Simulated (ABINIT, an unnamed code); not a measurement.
## BaF2 (Frankdicksonite): modes at Γ and the response to a field

Aim: the zone-centre modes of BaF2 (Frankdicksonite).

Program: ABINIT 10.8.3. Level of theory: DFT LDA, scalar-relativistic, plane waves, PseudoDojo norm-conserving pseudopotentials. Results are calculated unless marked as measured.

This is a report of a sequence of runs, with most program output left out.

## (1) Starting point

Symmetry: Fm-3m, No. 225, cubic system. The conventional cell has a = 6.039 Å, b = 6.039 Å, c = 6.039 Å, α = 90.00°, β = 90.00°, γ = 90.00°. Nearest to Ba lie 8 F at 2.61 Å. Nearest to F lie 4 Ba at 2.61 Å. Farther neighbours and most contacts between anions are not listed.

## (2) Relaxation

The harmonic expansion needs vanishing forces, and a free crystal bears no stress, so cell and atoms are brought to rest. Stress is more sensitive to the basis than forces are: the last 3 Ha under the cutoff are smoothed with ecutsm, and the cutoff is raised above that of the later runs.

The starting cell comes from a relaxation made beforehand in the unnamed code (LDA, PseudoDojo NC).

File relax.abi:

```
# relaxation
ionmov 2
optcell 2
dilatmx 1.08
ntime 40
tolmxf 1.0d-05
tolvrs 1.0d-14
prtwf 0
prtden 0
chksymtnons 0

# basis, mesh and filling
ecut 42.0
ecutsm 3.0
ngkpt 6 6 6
nshiftk 1
shiftk 0.0 0.0 0.0
istwfk *1
occopt 1
nband 12
nstep 100
diemac 9.0
prtebands 0
prtgsr 0
useylm 1

# cell and atoms
acell 3*1.0 Angstrom
rprim 
    0.0 3.019405477 3.019405477
    3.019405477 0.0 3.019405477
    3.019405477 3.019405477 0.0
ntypat 2
znucl 56 9
natom 3
typat 1 2 2
xred 
    0.0 0.0 0.0
    0.25 0.25 0.25
    0.75 0.75 0.75
pp_dirpath "./pseudo"
pseudos "Ba.upf, F.upf"
```

Run with:

```console
$ OMP_NUM_THREADS=1 mpirun -n 4 abinit relax.abi > relax.log
```

The steps of the relaxation:

```
step  energy less that of the first step (eV)  largest force (eV/Å)  volume (Å³)
   1                                   0.0000                0.0000        55.05
   2                                  -0.0006                0.0000        55.18
   3                                  -0.0014                0.0000        55.63
   4                                  -0.0014                0.0000        55.64
```

```
conventional cell, symmetrised  before  after  change
                         a (Å)   6.039  6.060  +0.4 %
                         b (Å)   6.039  6.060  +0.4 %
                         c (Å)   6.039  6.060  +0.4 %
              volume (Å³/atom)   18.35  18.55  +1.1 %
```

Final coordinates:

```cif
data_structure
_symmetry_space_group_name_H-M 'P 1'
_symmetry_Int_Tables_number 1
_cell_length_a 4.2851
_cell_length_b 4.2851
_cell_length_c 4.2851
_cell_angle_alpha 60.000
_cell_angle_beta 60.000
_cell_angle_gamma 60.000
_cell_volume 55.64
loop_
_atom_site_label
_atom_site_type_symbol
_atom_site_fract_x
_atom_site_fract_y
_atom_site_fract_z
_atom_site_occupancy
Ba1 Ba 0.00000 0.00000 0.00000 1
F2 F 0.25000 0.25000 0.25000 1
F3 F 0.75000 0.75000 0.75000 1
```

Read from the output:

```yaml
volume_per_atom: 18.55 Å³
pressure: 1.21e-4 GPa
```

The volume changes by +1.1 % from the cell with which this run began.

## (3) Ground state

First-order wavefunctions inherit every error of the ground state, hence the very tight tolvrs. The mesh is shifted off Γ, since shifted meshes converge sums over the zone faster.

File gs.abi:

```
# ground state
tolvrs 1.0d-16
prtden 1
prtwf 1

# basis, mesh and filling
ecut 34.0
ngkpt 4 4 4
nshiftk 4
shiftk 
    0.5 0.5 0.5
    0.5 0.0 0.0
    0.0 0.5 0.0
    0.0 0.0 0.5
istwfk *1
occopt 1
nband 12
nstep 100
diemac 9.0
prtebands 0
prtgsr 0
useylm 1

# cell and atoms
acell 3*1.0 Angstrom
rprim 
    0.0 3.030007729 3.030007729
    3.030007729 0.0 3.030007729
    3.030007729 3.030007729 0.0
ntypat 2
znucl 56 9
natom 3
typat 1 2 2
xred 
    0.0 0.0 0.0
    0.25 0.25 0.25
    0.75 0.75 0.75
pp_dirpath "./pseudo"
pseudos "Ba.upf, F.upf"
```

Run with:

```console
$ OMP_NUM_THREADS=1 mpirun -n 4 abinit gs.abi > gs.log
```

This step gave:

```
pressure : -2.218 GPa
```

The cell stands at -2.2 GPa: the relaxation ran with a smoothed and higher cutoff and on another k mesh.

## (4) The gap at rest

Empty bands on the ground state's density check that the gap assumed so far is there in this cell.

File gap.abi:

```
# empty bands on the ground state's density
iscf -2
getden_filepath "gso_DEN"
tolwfr 1.0d-12
nbdbuf 2
prtwf 0

# basis, mesh and filling
ecut 34.0
ngkpt 6 6 6
nshiftk 1
shiftk 0.0 0.0 0.0
istwfk *1
occopt 1
nband 16
nstep 100
diemac 9.0
prtebands 0
prtgsr 0
useylm 1

# cell and atoms
acell 3*1.0 Angstrom
rprim 
    0.0 3.030007729 3.030007729
    3.030007729 0.0 3.030007729
    3.030007729 3.030007729 0.0
ntypat 2
znucl 56 9
natom 3
typat 1 2 2
xred 
    0.0 0.0 0.0
    0.25 0.25 0.25
    0.75 0.75 0.75
pp_dirpath "./pseudo"
pseudos "Ba.upf, F.upf"
```

Run with:

```console
$ OMP_NUM_THREADS=1 mpirun -n 4 abinit gap.abi > gap.log
```

This step gave:

| Property | Result |
| --- | --- |
| gap on the k-mesh | 6.751 eV |

In this cell the gap on the mesh is 6.8 eV, indirect (smallest direct 6.9 eV), so fixed occupations hold.

## (5) Zone-centre response

The derivative of the wavefunctions by k comes first, since the response to a field is built on it; then the field and the displacements that symmetry doesn't supply are solved at q = 0.

It reads the wavefunctions written in step 3.

File dfpt_gamma.abi:

```
ndtset 2

# common to the responses
getwfk_filepath "gso_WFK"
kptopt 2
nqpt 1
qpt 0.0 0.0 0.0
asr 0
chneut 0

# d/dk
rfelfd1 2
rfdir1 1 1 1
iscf1 -3
tolwfr1 1.0d-20

# displacements, field
rfphon2 1
rfatpol2 1 3
rfdir2 1 1 1
rfelfd2 3
getddk2 1
tolvrs2 1.0d-10
prtwf2 0

# basis, mesh and filling
ecut 34.0
ngkpt 4 4 4
nshiftk 4
shiftk 
    0.5 0.5 0.5
    0.5 0.0 0.0
    0.0 0.5 0.0
    0.0 0.0 0.5
istwfk *1
occopt 1
nband 12
nstep 100
diemac 9.0
prtebands 0
prtgsr 0
useylm 1

# cell and atoms
acell 3*1.0 Angstrom
rprim 
    0.0 3.030007729 3.030007729
    3.030007729 0.0 3.030007729
    3.030007729 3.030007729 0.0
ntypat 2
znucl 56 9
natom 3
typat 1 2 2
xred 
    0.0 0.0 0.0
    0.25 0.25 0.25
    0.75 0.75 0.75
pp_dirpath "./pseudo"
pseudos "Ba.upf, F.upf"
```

Run with:

```console
$ OMP_NUM_THREADS=1 mpirun -n 4 abinit dfpt_gamma.abi > dfpt_gamma.log
```

The run ended with an error.

## (6) A second program

The same cell goes through another code at the same cutoff. The files are of one family, but the unnamed code's library holds files of its own making for some heavy elements, so those for Ba may differ. Its k mesh is centred on Γ.

This step: DFT LDA, scalar-relativistic, plane waves, norm-conserving pseudopotentials of its library (PseudoDojo's, some remade) (unnamed code).

File input.yaml:

```yaml
crystal:
  lattice:
    - [0.0, 3.0300077287, 3.0300077287]
    - [3.0300077287, 0.0, 3.0300077287]
    - [3.0300077287, 3.0300077287, 0.0]
  atoms:
    - { symbol: Ba, position: [0.0, 0.0, 0.0] }
    - { symbol: F, position: [0.25, 0.25, 0.25] }
    - { symbol: F, position: [0.75, 0.75, 0.75] }
kpoints:
  mp_grid: { grid: [6, 6, 6] }
hamiltonian:
  xc: lda
  pseudopotentials: { kind: nc, accuracy: standard }
scf:
  occupations: { method: fixed }
output:
  eigenvalues: true
basis:
  ecutwfc: 925.187
phonons:
  method: dfpt
  dielectric: true
  rigid_motions: translations
```

Run with:

```console
$ dft run input.yaml --threads 4 --pin off --max-ram 8192MiB --backend cpu --events-out ev --progress --plain --runs-dir out
```

It took 15 s on 4 threads; peak memory 0.84 GiB; 54 s of CPU time.

This step gave:

- gap on the k-mesh: 6.793 eV
- sum-rule residual before enforcement: 0.001110 eV/Å²
- miss of the charge sum rule: 2.96e-5 e
- highest optical zone-centre mode (no LO-TO term): 252.2 cm⁻¹
- lowest optical zone-centre mode: 194.6 cm⁻¹
- mean high-frequency dielectric constant: 2.455
- largest Born charge in size (third of the trace): 2.634 e
- mean static dielectric constant: 7.897
- highest mode moved by the LO-TO term: 349.0 cm⁻¹

No LO-TO term; unit eigenvectors of the mass-weighted matrix. Modes at Γ, with each element's share of the kinetic energy:

```
mode  frequency (cm⁻¹)  symmetry  Ba %  F %
   1               0.0       T1u    78   22
   2               0.0       T1u    78   22
   3               0.0       T1u    78   22
   4             194.6       T1u    22   78
   5             194.6       T1u    22   78
   6             194.6       T1u    22   78
   7             252.2       T2g     0  100
   8             252.2       T2g     0  100
   9             252.2       T2g     0  100
```

Displacements in mode 5 (194.6 cm⁻¹), the largest set to 1:
```
Ba1  0.00 -0.04 -0.28
F2   0.00  0.14  1.00
F3   0.00  0.14  1.00
```

Displacements in mode 7 (252.2 cm⁻¹), the largest set to 1:
```
Ba1  0.00  0.00  0.00
F2   0.04  0.31  1.00
F3  -0.04 -0.31 -1.00
```

Transverse modes. Infrared lines, with heights relative to the strongest:

```
position (cm⁻¹)  label  IR intensity ((D/Å)²/amu), degenerate modes summed, relative
            195    T1u                                                           100
            252    T2g                                                           0.0
```

## (7) Summary of results

```
space group after relaxation                                   : Fm-3m
volume per atom                                                : 18.5 Å³
highest optical zone-centre mode (no LO-TO term) (first level) : 252.2 cm⁻¹
```

**Reading.** The base run prints -2.2 GPa, mostly the error of a finite basis; the relaxation, with a smoothed and higher cutoff, had brought the cell to rest. An error of this size shows a cutoff that is short for these files. These are harmonic frequencies at zero temperature: anharmonic shifts and linewidths and thermal expansion are left out. Spin-orbit coupling is left out, which can matter for the heavy elements here. The unnamed code warns that the cutoff lies 19 % under the one recommended for these files.

[Host names and launcher messages were left out of these logs when they were recorded.]

[Logs are printed without paths, hosts, clocks, repeated set-up lines and the standing remarks that a program may print on its own settings, such as how far it seeks lower states.]

[Hosts, paths, dates, database ids (printed as entryN), source tags and the programs' standing remarks are cut or masked in the printed files.]
